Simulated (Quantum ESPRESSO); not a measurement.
# Grüneisen parameters and expansion of KCl (Fm-3m), part 2 of 8

Which modes of KCl drive its thermal expansion?

Experimental results on record:
- volume expansion coefficient 111.3 1e-6/K and heat capacity C_P per formula unit 51.7 J/mol/K near room temperature (given in “High-Throughput Prediction of Finite-Temperature Properties using the Quasi-Harmonic Approximation”, 2016, arXiv:1603.06924)
- volume expansion coefficient 114.9 1e-6/K near room temperature (given in “Descriptors for thermal expansion in solids”, 2017, arXiv:1701.03966)

Quantum ESPRESSO 7.5; DFT LDA, scalar-relativistic, plane waves, GBRV ultrasoft pseudopotentials.

So far. Step 2 (A first coarse run): The start is under -4.1 GPa at this level and looks like an insulator or semiconductor on this mesh.

### Step 3. Relaxation

The vibrations must be taken about the equilibrium of this functional, not about the starting cell, so the structure is relaxed.

Contents of relax.in:

```
&CONTROL
  calculation   = 'vc-relax'
  prefix        = 'x'
  outdir        = './tmp'
  pseudo_dir    = './pseudo'
  tprnfor       = .true.
  tstress       = .true.
  forc_conv_thr = 2.0d-05
  etot_conv_thr = 1.0d-07
  nstep         = 40
/
&SYSTEM
  ibrav       = 0
  nat         = 2
  ntyp        = 2
  ecutwfc     = 30.0
  ecutrho     = 180.0
  occupations = 'fixed'
  nbnd        = 10
/
&ELECTRONS
  conv_thr         = 1.0d-11
  mixing_beta      = 0.7
  electron_maxstep = 100
/
&IONS
/
&CELL
  press_conv_thr = 0.1
/
ATOMIC_SPECIES
 K      39.0983  K.upf
 Cl     35.4500  Cl.upf
CELL_PARAMETERS angstrom
     0.000000000    3.146470000    3.146470000
     3.146470000    0.000000000    3.146470000
     3.146470000    3.146470000    0.000000000
ATOMIC_POSITIONS crystal
 K      0.000000000   0.000000000   0.000000000
 Cl     0.500000000   0.500000000   0.500000000
K_POINTS automatic
 6 6 6 0 0 0
```

Started as:

```bash
OMP_NUM_THREADS=1 mpirun -n 8 pw.x -nk 8 -in relax.in > relax.out
```

What it wrote:

```text
[banner, memory and clock lines left out]
Program PWSCF v.7.5

     Message from routine setup:
     using ibrav=0 with symmetry is DISCOURAGED, use correct ibrav instead

     G-vector sticks info

     bravais-lattice index     =            0
     lattice parameter (alat)  =       8.4089  a.u.
     unit-cell volume          =     420.4336 (a.u.)^3
     number of atoms/cell      =            2
     number of atomic types    =            2
     number of electrons       =        16.00
     number of Kohn-Sham states=           10
     kinetic-energy cutoff     =      30.0000  Ry
     charge density cutoff     =     180.0000  Ry
     scf convergence threshold =      1.0E-11
     mixing beta               =       0.7000
     number of iterations used =            8  plain     mixing
     energy convergence thresh.=      1.0E-07
     force convergence thresh. =      2.0E-05
     press convergence thresh. =      1.0E-01
     Exchange-correlation=  SLA  PZ   NOGX NOGC
                           (   1   1   0   0   0   0   0)
     nstep                     =           40

     celldm(1)=   8.408867  celldm(2)=   0.000000  celldm(3)=   0.000000
     celldm(4)=   0.000000  celldm(5)=   0.000000  celldm(6)=   0.000000

     crystal axes: (cart. coord. in units of alat)
               a(1) = (   0.000000   0.707107   0.707107 )
               a(2) = (   0.707107   0.000000   0.707107 )
               a(3) = (   0.707107   0.707107   0.000000 )

     reciprocal axes: (cart. coord. in units 2 pi/alat)
               b(1) = ( -0.707107  0.707107  0.707107 )
               b(2) = (  0.707107 -0.707107  0.707107 )
               b(3) = (  0.707107  0.707107 -0.707107 )

     PseudoPot. # 1 for K  read from file:
     ./pseudo/K.upf
     Pseudo is Ultrasoft + core correction, Zval =  9.0
     Using radial grid of  841 points,  6 beta functions with:
                l(1) =   0
                l(2) =   0
                l(3) =   1
                l(4) =   1
                l(5) =   2
                l(6) =   2
     Q(r) pseudized with  6 coefficients,  rinner =    1.500   1.500   1.500
                                                       1.500   1.500

     PseudoPot. # 2 for Cl read from file:
     ./pseudo/Cl.upf
     Pseudo is Ultrasoft + core correction, Zval =  7.0
     Using radial grid of  909 points,  6 beta functions with:
                l(1) =   0
                l(2) =   0
                l(3) =   1
                l(4) =   1
                l(5) =   2
                l(6) =   2
     Q(r) pseudized with  8 coefficients,  rinner =    1.300   1.300   1.300
                                                       1.300   1.300

     atomic species   valence    mass     pseudopotential
     K                 9.00    39.09830     K ( 1.00)
     Cl                7.00    35.45000     Cl( 1.00)

     48 Sym. Ops., with inversion, found

   Cartesian axes

     site n.     atom                  positions (alat units)
         1        K      tau(   1) = (   0.0000000   0.0000000   0.0000000  )
         2        Cl     tau(   2) = (   0.7071068   0.7071068   0.7071068  )

     number of k points=    16
                       cart. coord. in units 2pi/alat
        k(    1) = (   0.0000000   0.0000000   0.0000000), wk =   0.0092593
        k(    2) = (   0.1178511   0.1178511  -0.1178511), wk =   0.0740741
        k(    3) = (   0.2357023   0.2357023  -0.2357023), wk =   0.0740741
        k(    4) = (  -0.3535534  -0.3535534   0.3535534), wk =   0.0370370
        k(    5) = (   0.2357023   0.0000000  -0.0000000), wk =   0.0555556
        k(    6) = (   0.3535534   0.1178511  -0.1178511), wk =   0.2222222
        k(    7) = (  -0.2357023  -0.4714045   0.4714045), wk =   0.2222222
        k(    8) = (  -0.1178511  -0.3535534   0.3535534), wk =   0.2222222
        k(    9) = (   0.0000000  -0.2357023   0.2357023), wk =   0.1111111
        k(   10) = (   0.4714045   0.0000000  -0.0000000), wk =   0.0555556
        k(   11) = (  -0.1178511  -0.5892557   0.5892557), wk =   0.2222222
        k(   12) = (  -0.0000000  -0.4714045   0.4714045), wk =   0.1111111
        k(   13) = (  -0.7071068   0.0000000   0.0000000), wk =   0.0277778
        k(   14) = (  -0.2357023  -0.4714045   0.7071068), wk =   0.2222222
        k(   15) = (  -0.1178511  -0.3535534   0.5892557), wk =   0.2222222
        k(   16) = (  -0.7071068   0.2357023   0.0000000), wk =   0.1111111

     Dense  grid:    17153 G-vectors     FFT dimensions: (  36,  36,  36)

     Smooth grid:     9377 G-vectors     FFT dimensions: (  30,  30,  30)

     Initial potential from superposition of free atoms

     starting charge      15.4972, renormalised to      16.0000

     negative rho (up, down):  1.506E-02 0.000E+00
     Starting wfcs are   12 randomized atomic wfcs

     per-process dynamical memory:    24.9 Mb

     Self-consistent Calculation

     iteration #  1     ecut=    30.00 Ry     beta= 0.70
     Davidson diagonalization with overlap
     ethr =  1.00E-02,  avg # of iterations =  5.2

     Threshold (ethr) on eigenvalues was too large:
     Diagonalizing with lowered threshold

     Davidson diagonalization with overlap
     ethr =  6.66E-04,  avg # of iterations =  3.3

     negative rho (up, down):  1.476E-02 0.000E+00

     total energy              =     -90.48658189 Ry
     estimated scf accuracy    <       0.09588939 Ry

     iteration #  2     ecut=    30.00 Ry     beta= 0.70
     Davidson diagonalization with overlap
     ethr =  5.99E-04,  avg # of iterations =  3.1

     negative rho (up, down):  1.431E-02 0.000E+00

     total energy              =     -90.51665804 Ry
     estimated scf accuracy    <       0.01375715 Ry

     iteration #  3     ecut=    30.00 Ry     beta= 0.70
     Davidson diagonalization with overlap
     ethr =  8.60E-05,  avg # of iterations =  4.7

     negative rho (up, down):  1.419E-02 0.000E+00

     total energy              =     -90.51984278 Ry
     estimated scf accuracy    <       0.00044655 Ry

     iteration #  4     ecut=    30.00 Ry     beta= 0.70
     Davidson diagonalization with overlap
     ethr =  2.79E-06,  avg # of iterations =  9.8

     negative rho (up, down):  1.424E-02 0.000E+00

     total energy              =     -90.52047224 Ry
     estimated scf accuracy    <       0.00002165 Ry

     iteration #  5     ecut=    30.00 Ry     beta= 0.70
     Davidson diagonalization with overlap
     ethr =  1.35E-07,  avg # of iterations =  4.2

     negative rho (up, down):  1.430E-02 0.000E+00

     total energy              =     -90.52048430 Ry
     estimated scf accuracy    <       0.00000100 Ry

[...]
l(2) =   0
                l(3) =   1
                l(4) =   1
                l(5) =   2
                l(6) =   2
     Q(r) pseudized with  6 coefficients,  rinner =    1.500   1.500   1.500
[...]
PseudoPot. # 2 for Cl read from file:
     ./pseudo/Cl.upf
     Pseudo is Ultrasoft + core correction, Zval =  7.0
     Using radial grid of  909 points,  6 beta functions with:
                l(1) =   0
                l(2) =   0
                l(3) =   1
                l(4) =   1
                l(5) =   2
                l(6) =   2
     Q(r) pseudized with  8 coefficients,  rinner =    1.300   1.300   1.300
[...]
atomic species   valence    mass     pseudopotential
     K                 9.00    39.09830     K ( 1.00)
     Cl                7.00    35.45000     Cl( 1.00)

     48 Sym. Ops., with inversion, found

   Cartesian axes

     site n.     atom                  positions (alat units)
         1        K      tau(   1) = (  -0.0000000   0.0000000   0.0000000  )
         2        Cl     tau(   2) = (   0.6671661   0.6671661   0.6671661  )

     number of k points=    16
                       cart. coord. in units 2pi/alat
[...]
k(    9) = (  -0.0000000  -0.2498129   0.2498129), wk =   0.1111111
        k(   10) = (   0.4996257   0.0000000   0.0000000), wk =   0.0555556
        k(   11) = (  -0.1249064  -0.6245321   0.6245321), wk =   0.2222222
        k(   12) = (  -0.0000000  -0.4996257   0.4996257), wk =   0.1111111
        k(   13) = (  -0.7494386  -0.0000000   0.0000000), wk =   0.0277778
        k(   14) = (  -0.2498129  -0.4996257   0.7494386), wk =   0.2222222
        k(   15) = (  -0.1249064  -0.3747193   0.6245321), wk =   0.2222222
        k(   16) = (  -0.7494386   0.2498129  -0.0000000), wk =   0.1111111

     Dense  grid:    14331 G-vectors     FFT dimensions: (  36,  36,  36)

     Smooth grid:     7799 G-vectors     FFT dimensions: (  27,  27,  27)

     Initial potential from superposition of free atoms

     starting charge      15.4972, renormalised to      16.0000

[...]
Starting wfcs are   12 randomized atomic wfcs

     per-process dynamical memory:    27.2 Mb

     Self-consistent Calculation

[...]
c_bands:  1 eigenvalues not converged
     c_bands:  1 eigenvalues not converged
[...]
total energy              =     -90.52213784 Ry
[...]
iteration # 26     ecut=    30.00 Ry     beta= 0.70
     Davidson diagonalization with overlap
     ethr =  2.94E-13,  avg # of iterations =  3.8

[...]
total energy              =     -90.52213784 Ry
     estimated scf accuracy    <          1.1E-10 Ry

     iteration # 27     ecut=    30.00 Ry     beta= 0.70
     Davidson diagonalization with overlap
     ethr =  2.94E-13,  avg # of iterations =  2.9

[...]
total energy              =     -90.52213784 Ry
     estimated scf accuracy    <          9.7E-12 Ry

     iteration # 28     ecut=    30.00 Ry     beta= 0.70
     Davidson diagonalization with overlap
     ethr =  1.00E-13,  avg # of iterations =  2.0

     negative rho (up, down):  1.335E-02 0.000E+00

     total energy              =     -90.52213784 Ry
     estimated scf accuracy    <          8.2E-12 Ry

     iteration # 29     ecut=    30.00 Ry     beta= 0.70
     Davidson diagonalization with overlap
     ethr =  1.00E-13,  avg # of iterations =  3.6

     negative rho (up, down):  1.335E-02 0.000E+00

     total energy              =     -90.52213784 Ry
     estimated scf accuracy    <          7.4E-13 Ry

     iteration # 30     ecut=    30.00 Ry     beta= 0.70
     Davidson diagonalization with overlap
     ethr =  1.00E-13,  avg # of iterations =  1.2

     negative rho (up, down):  1.335E-02 0.000E+00

     total energy              =     -90.52213784 Ry
     estimated scf accuracy    <          1.0E-12 Ry

     iteration # 31     ecut=    30.00 Ry     beta= 0.70
     Davidson diagonalization with overlap
     ethr =  1.00E-13,  avg # of iterations =  1.0

     negative rho (up, down):  1.335E-02 0.000E+00

     total energy              =     -90.52213784 Ry
     estimated scf accuracy    <          1.0E-12 Ry

     iteration # 32     ecut=    30.00 Ry     beta= 0.70
     Davidson diagonalization with overlap
     ethr =  1.00E-13,  avg # of iterations =  1.0

     negative rho (up, down):  1.335E-02 0.000E+00

     total energy              =     -90.52213784 Ry
     estimated scf accuracy    <          9.3E-13 Ry

     iteration # 33     ecut=    30.00 Ry     beta= 0.70
     Davidson diagonalization with overlap
     ethr =  1.00E-13,  avg # of iterations =  1.0

     negative rho (up, down):  1.335E-02 0.000E+00

     End of self-consistent calculation

          k = 0.0000 0.0000 0.0000 (   941 PWs)   bands (ev):

[...]
k = 0.1249 0.1249-0.1249 (   968 PWs)   bands (ev):

[...]
k = 0.2498 0.2498-0.2498 (   968 PWs)   bands (ev):

[...]
k = 0.2498 0.0000 0.0000 (   966 PWs)   bands (ev):

[...]
k = 0.3747 0.1249-0.1249 (   981 PWs)   bands (ev):

[...]
k =-0.2498-0.4996 0.4996 (   992 PWs)   bands (ev):

[...]
k =-0.1249-0.3747 0.3747 (   975 PWs)   bands (ev):

[...]
k =-0.0000-0.2498 0.2498 (   975 PWs)   bands (ev):

   -24.5870 -10.4748  -8.2745  -8.2069  -7.9950   1.0598   1.6034   1.7463
     8.9705   9.6675

          k = 0.4996 0.0000 0.0000 (  1002 PWs)   bands (ev):

   -24.5759 -10.3377  -8.3016  -8.3016  -8.2316   0.9988   1.7387   1.7387
     8.2638   9.7189

          k =-0.1249-0.6245 0.6245 (   987 PWs)   bands (ev):

   -24.5690 -10.3056  -8.4224  -8.3049  -8.2095   1.1017   1.4870   1.6303
     8.4464  10.7951

          k =-0.0000-0.4996 0.4996 (   981 PWs)   bands (ev):

   -24.5687 -10.4089  -8.4297  -8.2678  -8.0468   0.9834   1.3406   1.4896
     9.4722  10.7176

          k =-0.7494-0.0000 0.0000 (   982 PWs)   bands (ev):

   -24.5671 -10.1701  -8.5183  -8.3305  -8.3305   1.1677   1.6974   1.6974
     7.8849  10.7331

          k =-0.2498-0.4996 0.7494 (   983 PWs)   bands (ev):

   -24.5733 -10.4294  -8.3430  -8.2859  -8.0450   0.9155   1.4845   1.5739
     9.1342  10.1745

          k =-0.1249-0.3747 0.6245 (   988 PWs)   bands (ev):

   -24.5687 -10.4094  -8.3782  -8.3394  -8.0289   0.9776   1.3847   1.4504
     9.8284  10.0848

          k =-0.7494 0.2498-0.0000 (   978 PWs)   bands (ev):

   -24.5667 -10.2884  -8.4718  -8.3763  -8.1266   1.2580   1.3484   1.5139
     8.8263  11.0102

     highest occupied, lowest unoccupied level (ev):     1.9584    7.3373

!    total energy              =     -90.52213784 Ry
     estimated scf accuracy    <          5.7E-14 Ry

     The total energy is the sum of the following terms:
     one-electron contribution =     -24.55131819 Ry
     hartree contribution      =      17.80658013 Ry
     xc contribution           =     -18.41875989 Ry
     ewald contribution        =     -65.35863990 Ry

     convergence has been achieved in  33 iterations

     negative rho (up, down):  1.335E-02 0.000E+00

     Forces acting on atoms (cartesian axes, Ry/au):

     atom    1 type  1   force =     0.00000000    0.00000000   -0.00000000
     atom    2 type  2   force =     0.00000000    0.00000000    0.00000000

     Total force =     0.000000     Total SCF correction =     0.000000

     Computing stress (Cartesian axis) and pressure

     negative rho (up, down):  1.335E-02 0.000E+00
          total   stress  (Ry/bohr**3)                   (kbar)     P=       -5.51
  -0.00003745  -0.00000000  -0.00000000           -5.51       -0.00       -0.00
  -0.00000000  -0.00003745  -0.00000000           -0.00       -5.51       -0.00
   0.00000000  -0.00000000  -0.00003745            0.00       -0.00       -5.51

     XML data file, charge density, pseudopotentials, collected wavefunctions
```

Wall time 8.9 s (8 MPI ranks of Arm Neoverse V2, shared host).

Step by step:

```csv
step,energy less that of the first step (eV),largest force (eV/Å),volume (Å³)
1,0.0000,0.0000,62.30
2,-0.0320,0.0000,61.01
3,-0.0742,0.0000,59.10
4,-0.1223,0.0000,56.31
5,-0.1517,0.0000,52.30
6,-0.1517,0.0000,52.33
7,-0.1517,0.0000,52.33
8,-0.0225,0.0000,52.33
```

```
conventional cell, symmetrised  before  after   change
                         a (Å)   6.293  5.937   -5.6 %
                         b (Å)   6.293  5.937   -5.6 %
                         c (Å)   6.293  5.937   -5.6 %
              volume (Å³/atom)   31.15  26.16  -16.0 %
```

Final coordinates:

```cif
data_structure
_symmetry_space_group_name_H-M 'P 1'
_symmetry_Int_Tables_number 1
_cell_length_a 4.1984
_cell_length_b 4.1984
_cell_length_c 4.1984
_cell_angle_alpha 60.000
_cell_angle_beta 60.000
_cell_angle_gamma 60.000
_cell_volume 52.33
loop_
_atom_site_label
_atom_site_type_symbol
_atom_site_fract_x
_atom_site_fract_y
_atom_site_fract_z
_atom_site_occupancy
K1 K 0.00000 0.00000 0.00000 1
Cl2 Cl 0.50000 0.50000 0.50000 1
```

This step gave:

```yaml
volume_per_atom: 26.16 Å³
pressure: -0.5510 GPa
gap_on_the_k_mesh: 5.379 eV
```

After the last step pw.x solved the final cell once more on a basis chosen for it, which moves the energy without moving the atoms.

(Continued in part 3 of 8.)

[Logs are printed without paths, hosts, clocks, repeated set-up lines and the standing remarks that a program may print on its own settings, such as how far it seeks lower states.]

[Hosts, paths, dates, database ids (printed as entryN), source tags and the programs' standing remarks are cut or masked in the printed files.]

[A step with changed settings may run another functional than the one named; its input shows which.]

[Pressures of single members of a volume series are the stress at the run's cutoff; with an incomplete basis they can lie off −dE/dV of the same runs, and they are not shown converged.]
